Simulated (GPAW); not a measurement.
# A GW chain in GPAW: BN (Fmm2), part 2 of 2

Wanted: ground state, empty states, screening and self-energy for BN (Fmm2).

GPAW 26.7.0; LDA and many-body steps on it, plane waves. Known limits of the many-body steps: not at the basis limit; coarse k mesh.

So far. Step 3 (Bands along the symmetry lines): The gap is 3.579 eV, −0.073 eV from the run before at this level. Step 4 (Empty states on the mesh, 6×6×6 mesh, 97 bands): On this mesh the gap is 3.651 eV.

**5. Screening and self-energy, 6×6×6 mesh, 40 bands, screening to 96 eV**

G0W0 replaces the xc potential by the self-energy, built once from these orbitals. Only a window of levels is corrected, while the sums run over the empty bands that the input names.

This step: G0W0 on LDA, plane waves, PAW.

Input file run.py:

```python
import json
import numpy as np
from gpaw.mpi import world
from gpaw.response.g0w0 import G0W0

gw = G0W0('full.gpw',
    filename='gw',
    kpts=[0, 2, 3, 38],
    bands=(2, 6),
    ecut=96,
    nbands=40,
    integrate_gamma='WS',
    ppa=True)
gw.calculate()
res = {mode: {k: v for k, v in r.items() if k != 'sigma_eskwn'}
       for mode, r in gw.all_results.items()}

if world.rank == 0:
    with open('result.json', 'w') as f:
        json.dump(res, f, default=lambda x: x.tolist())
```

Launch:

```
$ mpirun -n 4 gpaw python run.py
```

Numbers of over 12 decimals in the logs are rounded to 6 here.

The program printed:

```text
Using integrator: PointIntegrator
FrequencyGridDescriptor(from 0.000+0.000j to 0.000+27.211j eV, 2 points)
Nonperiodic BCs:  [False False False]
Using integrator: PointIntegrator
FrequencyGridDescriptor(from 0.000+0.000j to 0.000+27.211j eV, 2 points)
Nonperiodic BCs:  [False False False]
  ___  _ _ _
 |   || | | |
 | | || | | |
 |__ ||_____|
 |___|

BZ k-points: Symmetries present (total): 4

  [... matrices ...]
216 k-points: 6 x 6 x 6 Monkhorst-Pack grid + [1/12,1/12,1/12]
46 k-points in the irreducible part of the Brillouin zone
       k-points in crystal coordinates                weights
   0:     0.00000000    0.00000000    0.00000000          1/216
   1:     0.00000000    0.16666667    0.16666667          2/216
   2:     0.00000000    0.33333333    0.33333333          2/216
   3:     0.00000000    0.50000000    0.50000000          1/216
   4:     0.16666667   -0.33333333    0.50000000          2/216
   5:     0.16666667    0.00000000    0.16666667          2/216
   6:     0.16666667    0.16666667    0.00000000          2/216
   7:     0.16666667    0.16666667    0.16666667          8/216
   8:     0.16666667    0.16666667    0.33333333          4/216
   9:     0.16666667    0.33333333    0.16666667          4/216
          ...
  45:     0.50000000    0.50000000    0.50000000          4/216

Distributing spins, k-points and bands (1 x 4 x 4) over 4 processes
Number of blocks: 1

Quasi particle states:
k-points (IBZ indices): [0, 2, 3, 38]
Band range: (2, 6)
  [... matrices ...]
Computational parameters:
Plane wave cut-off: 96 eV
Number of bands: 40
Coulomb cutoff: None
Broadening: 0.1 eV

fxc modes: GW
Kernel: RPA
Using Godby-Needs plasmon-pole approximation:
  Fitting energy: i*E0, E0 = 1.000 Hartree
Summing all q:

Calculating screened Coulomb potential
No Coulomb truncation
FrequencyGridDescriptor(from 0.000+0.000j to 0.000+27.211j eV, 2 points)
Removing empty qpoint cache files...

Calculating chi0 body with:
    Ground state adapter containing:
    Number of spins: 1
    Number of kpoints: 216
    Number of irreducible kpoints: 46
    Number of completely occupied states: 4
    Number of partially occupied states: 4
    Occupied states memory: 0.84375 M / cpu

    Linear response parametrization:
    q_c: [1.3877787807814457e-17, 1.3877787807814457e-17, 1.3877787807814457e-17]
    Number of frequency points: 2
    Planewave cutoff: 96.0
    Number of bands: 40
    Number of planewaves: 31
    Broadening (eta): 1e-06
    comm.size: 4
    kncomm.size: 4
    blockcomm.size: 1

    Memory estimate of potentially large arrays:
        chi0_wGG: 0.029327 M / cpu
Integrating chi0 body.

Symmetries of q_c:
    Direct symmetries (Uq -> q): 4
    Indirect symmetries (TUq -> q): 4
In total 8 allowed symmetries.

  [... matrices ...]
46 groups of equivalent kpoints. 78.703704% reduction.

Integral kind: response function
Integrating chi0 head and wings.

Symmetries of q_c:
    Direct symmetries (Uq -> q): 4
    Indirect symmetries (TUq -> q): 4
In total 8 allowed symmetries.

  [... matrices ...]
46 groups of equivalent kpoints. 78.703704% reduction.

Integral kind: response function wings

Calculating chi0 body with:
    Ground state adapter containing:
    Number of spins: 1
    Number of kpoints: 216
    Number of irreducible kpoints: 46
    Number of completely occupied states: 4
    Number of partially occupied states: 4
[... the further q-points ...]

Results:
f:      Occupation numbers
eps:     KS-eigenvalues [eV]
vxc:     KS vxc [eV]
exx:     Exact exchange [eV]
sigma:   Self-energies [eV]
dsigma:  Self-energy derivatives
Z:       Renormalization factors
qp:      QP-energies [eV]

k-point 0 (0): (0.000, 0.000, 0.000)                GW
band       f     eps     vxc     exx   sigma  dsigma       Z      qp
                                                                   GW
   2   1.000   1.945 -19.372 -23.602   3.523  -0.232   0.812   1.370
   3   1.000   1.957 -19.386 -23.613   3.518  -0.232   0.812   1.382
   4   0.000   7.884  -9.040  -4.478  -3.700  -0.168   0.856   8.623
   5   0.000  14.774 -15.464  -8.168  -4.581  -0.201   0.833  17.034

k-point 1 (2): (0.000, 0.333, 0.333)                GW
band       f     eps     vxc     exx   sigma  dsigma       Z      qp
                                                                   GW
   2   1.000  -3.754 -17.516 -24.011   4.706  -0.276   0.784  -5.156
   3   1.000   3.124 -17.046 -20.186   2.544  -0.238   0.808   2.643
   4   0.000   7.533 -11.791  -6.209  -4.053  -0.198   0.835   8.809
   5   0.000  15.105  -8.716  -3.177  -4.335  -0.181   0.847  16.125

k-point 2 (3): (0.000, 0.500, 0.500)                GW
band       f     eps     vxc     exx   sigma  dsigma       Z      qp
                                                                   GW
   2   1.000  -0.893 -18.283 -23.429   4.082  -0.250   0.800  -1.744
   3   1.000   1.879 -15.641 -19.218   2.707  -0.239   0.807   1.176
   4   0.000   7.019 -11.274  -6.238  -3.685  -0.189   0.841   8.155
   5   0.000  13.251 -14.714  -8.241  -4.580  -0.202   0.832  14.826

k-point 3 (38): (0.500, 0.333, -0.167)                GW
band       f     eps     vxc     exx   sigma  dsigma       Z      qp
                                                                   GW
   2   1.000  -3.824 -17.425 -23.930   4.711  -0.276   0.784  -5.231
   3   1.000   3.368 -17.399 -20.444   2.527  -0.239   0.807   2.950
   4   0.000   8.137 -12.276  -6.385  -4.231  -0.203   0.831   9.517
   5   0.000  15.853 -11.941  -5.349  -4.842  -0.219   0.820  17.289
```

The job ended after 3 min (4 MPI ranks of Arm Neoverse N1, shared host; peak memory 1.2 GiB).

This step gave:

* G0W0 gap on the mesh: 5.205 eV
* least direct G0W0 gap on the computed points: 6.166 eV
* Z at the valence top: 0.8073
* Z at the conduction bottom: 0.8412
* starting gap on the mesh: 3.651 eV
* k of the valence top: 0.5, 0.3333, -0.1667
* k of the conduction bottom: 0, 0.5, 0.5

The gap on the mesh goes from 3.65 eV to 5.21 eV, a correction of +1.55 eV.

Limits: finite bands, cutoff and mesh; coarse k mesh. v1 is the top filled band, c1 the lowest empty one. Levels before and after the correction, in eV, zero at the valence-band top of each column:

|  | conduction bottom | valence top |
| --- | --- | --- |
| Kohn-Sham | 3.65 | 0.00 |
| G0W0 | 5.21 | 0.00 |

|  | level | energy (eV) |
| --- | --- | --- |
| Kohn-Sham | (0 0.5 0.5) v2 | -4.260 |
| Kohn-Sham | (0 0.5 0.5) v1 | -1.489 |
| Kohn-Sham | (0 0.5 0.5) c1 | 3.651 |
| Kohn-Sham | (0 0.5 0.5) c2 | 9.883 |
| Kohn-Sham | (0.5 0.333 -0.167) v2 | -7.192 |
| Kohn-Sham | (0.5 0.333 -0.167) v1 | 0.000 |
| Kohn-Sham | (0.5 0.333 -0.167) c1 | 4.769 |
| Kohn-Sham | (0.5 0.333 -0.167) c2 | 12.485 |
| G0W0 | (0 0.5 0.5) v2 | -4.694 |
| G0W0 | (0 0.5 0.5) v1 | -1.774 |
| G0W0 | (0 0.5 0.5) c1 | 5.205 |
| G0W0 | (0 0.5 0.5) c2 | 11.876 |
| G0W0 | (0.5 0.333 -0.167) v2 | -8.181 |
| G0W0 | (0.5 0.333 -0.167) v1 | 0.000 |
| G0W0 | (0.5 0.333 -0.167) c1 | 6.567 |
| G0W0 | (0.5 0.333 -0.167) c2 | 14.339 |

**6. Where the time went**

Times are wall times on 4 MPI ranks of Arm Neoverse N1, shared host. The host was busy with other work, so they are no guide to cost.

| step | time | share | memory (GiB) |
| --- | --- | --- | --- |
| ground state | 92 s | 22 % | 0.67 |
| bands along the symmetry lines | 50 s | 12 % | 0.68 |
| empty states on the mesh | 95 s | 23 % | 0.83 |
| screening and self-energy | 3 min | 43 % | 1.2 |

**7. Results**

```yaml
lda_gap: 3.58 eV, indirect
g0w0_gap_on_the_mesh: 5.21 eV
g0w0_gap_over_the_zone_rigid_shift: 5.13 eV
gw_settings: 6×6×6 mesh, 40 bands, screening to 96 eV, Godby-Needs plasmon pole
known_limits: not at the basis limit; coarse k mesh
```

In words: G0W0 moves the gap on the mesh from 3.65 eV to 5.21 eV (+1.55 eV), with Z of 0.81 and 0.84 at the edges. The mesh misses the band edges by 0.07 eV in all; a rigid shift gives 5.13 eV for the zone. The dearest step here is «screening and self-energy». Bands and cutoff are finite, so the gap is not at the basis limit. The miss can reach some tenths of an eV and take either sign; the mesh is an error of its own. These stock PAW sets were not made for GW. A denser mesh or path gives a starting gap of 3.58 eV: the GW mesh misses a band edge, so its gaps are not the fundamental one. The 6×6×6 mesh is coarse for this cell, which bears on the long-range parts of exchange and screening.

[Paths, hosts, dates, memory and timing lines, banners, echoed tables and standing remarks are left out of the program output.]

[Logs are printed without paths, hosts, clocks, repeated set-up lines and the standing remarks that a program may print on its own settings, such as how far it seeks lower states.]

[Runs of the session that timed out or met a known fault of the program may be left out.]

[Hosts, paths, dates, database ids (printed as entryN), source tags and the programs' standing remarks are cut or masked in the printed files.]
